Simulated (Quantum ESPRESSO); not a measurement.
Entries from a set of simulations; values are calculated unless marked as measured.

## BAs: optical spectrum from first principles

Symmetry: F-43m, No. 216, cubic system. The conventional cell has a = 4.777 Å, b = 4.777 Å, c = 4.777 Å, α = 90.00°, β = 90.00°, γ = 90.00°. Nearest to As lie 4 B at 2.07 Å. B has 4 As at 2.07 Å nearest. Farther neighbours are not listed.

```xyz
2
Lattice="0.0000 2.3885 2.3885 2.3885 0.0000 2.3885 2.3885 2.3885 0.0000" Properties=species:S:1:pos:R:3 pbc="T T T"
As    3.5827    3.5827    3.5827
B     0.0000    0.0000    0.0000
```

```yaml
method: DFT, PBE, plane waves with norm-conserving potentials (PseudoDojo), scalar-relativistic, independent-particle optical response without local fields and without the non-local commutator (and 2 further levels or steps)
program: Quantum ESPRESSO 7.5
settings_of_one_run: response mesh 12×12×12, line width 0.2 eV, cutoff 70 Ry
cost: 4 runs, 3.4 min in all on 4 MPI ranks of Arm Neoverse V2, shared host (the runs of this entry)
notes: Excitons and phonon-assisted transitions are missing, and so are local fields; PBE gaps are as a rule too small, which pulls the onset down and ε∞ up. epsilon.x leaves out the commutator of the non-local potential, so its intensities are off, as a rule too high.
electronic_dielectric_constant_eps_infinity_mean_over_x_y_and_z_by_symmetry_where_fewer_were_run_independent_particles: 9.98
main_peak_of_im_epsilon_first_axis: 5.55 eV
```

At this level (PBE, independent particles) BAs has ε∞ = 9.98 and n = 3.19 at 1550 nm, and Im ε peaks at 5.6 eV. Distinct maxima of Im ε, read by a parabola through the highest points, lie at 4.51 eV (15), 4.86 eV (20), 5.55 eV (43) and 6.56 eV (27).

[Machine, clock, banner and «Message from routine» lines are left out of the logs.]

[Logs are printed without paths, hosts, clocks, repeated set-up lines and the standing remarks that a program may print on its own settings, such as how far it seeks lower states.]

[Hosts, paths, dates, database ids (printed as entryN), source tags and the programs' standing remarks are cut or masked in the printed files.]
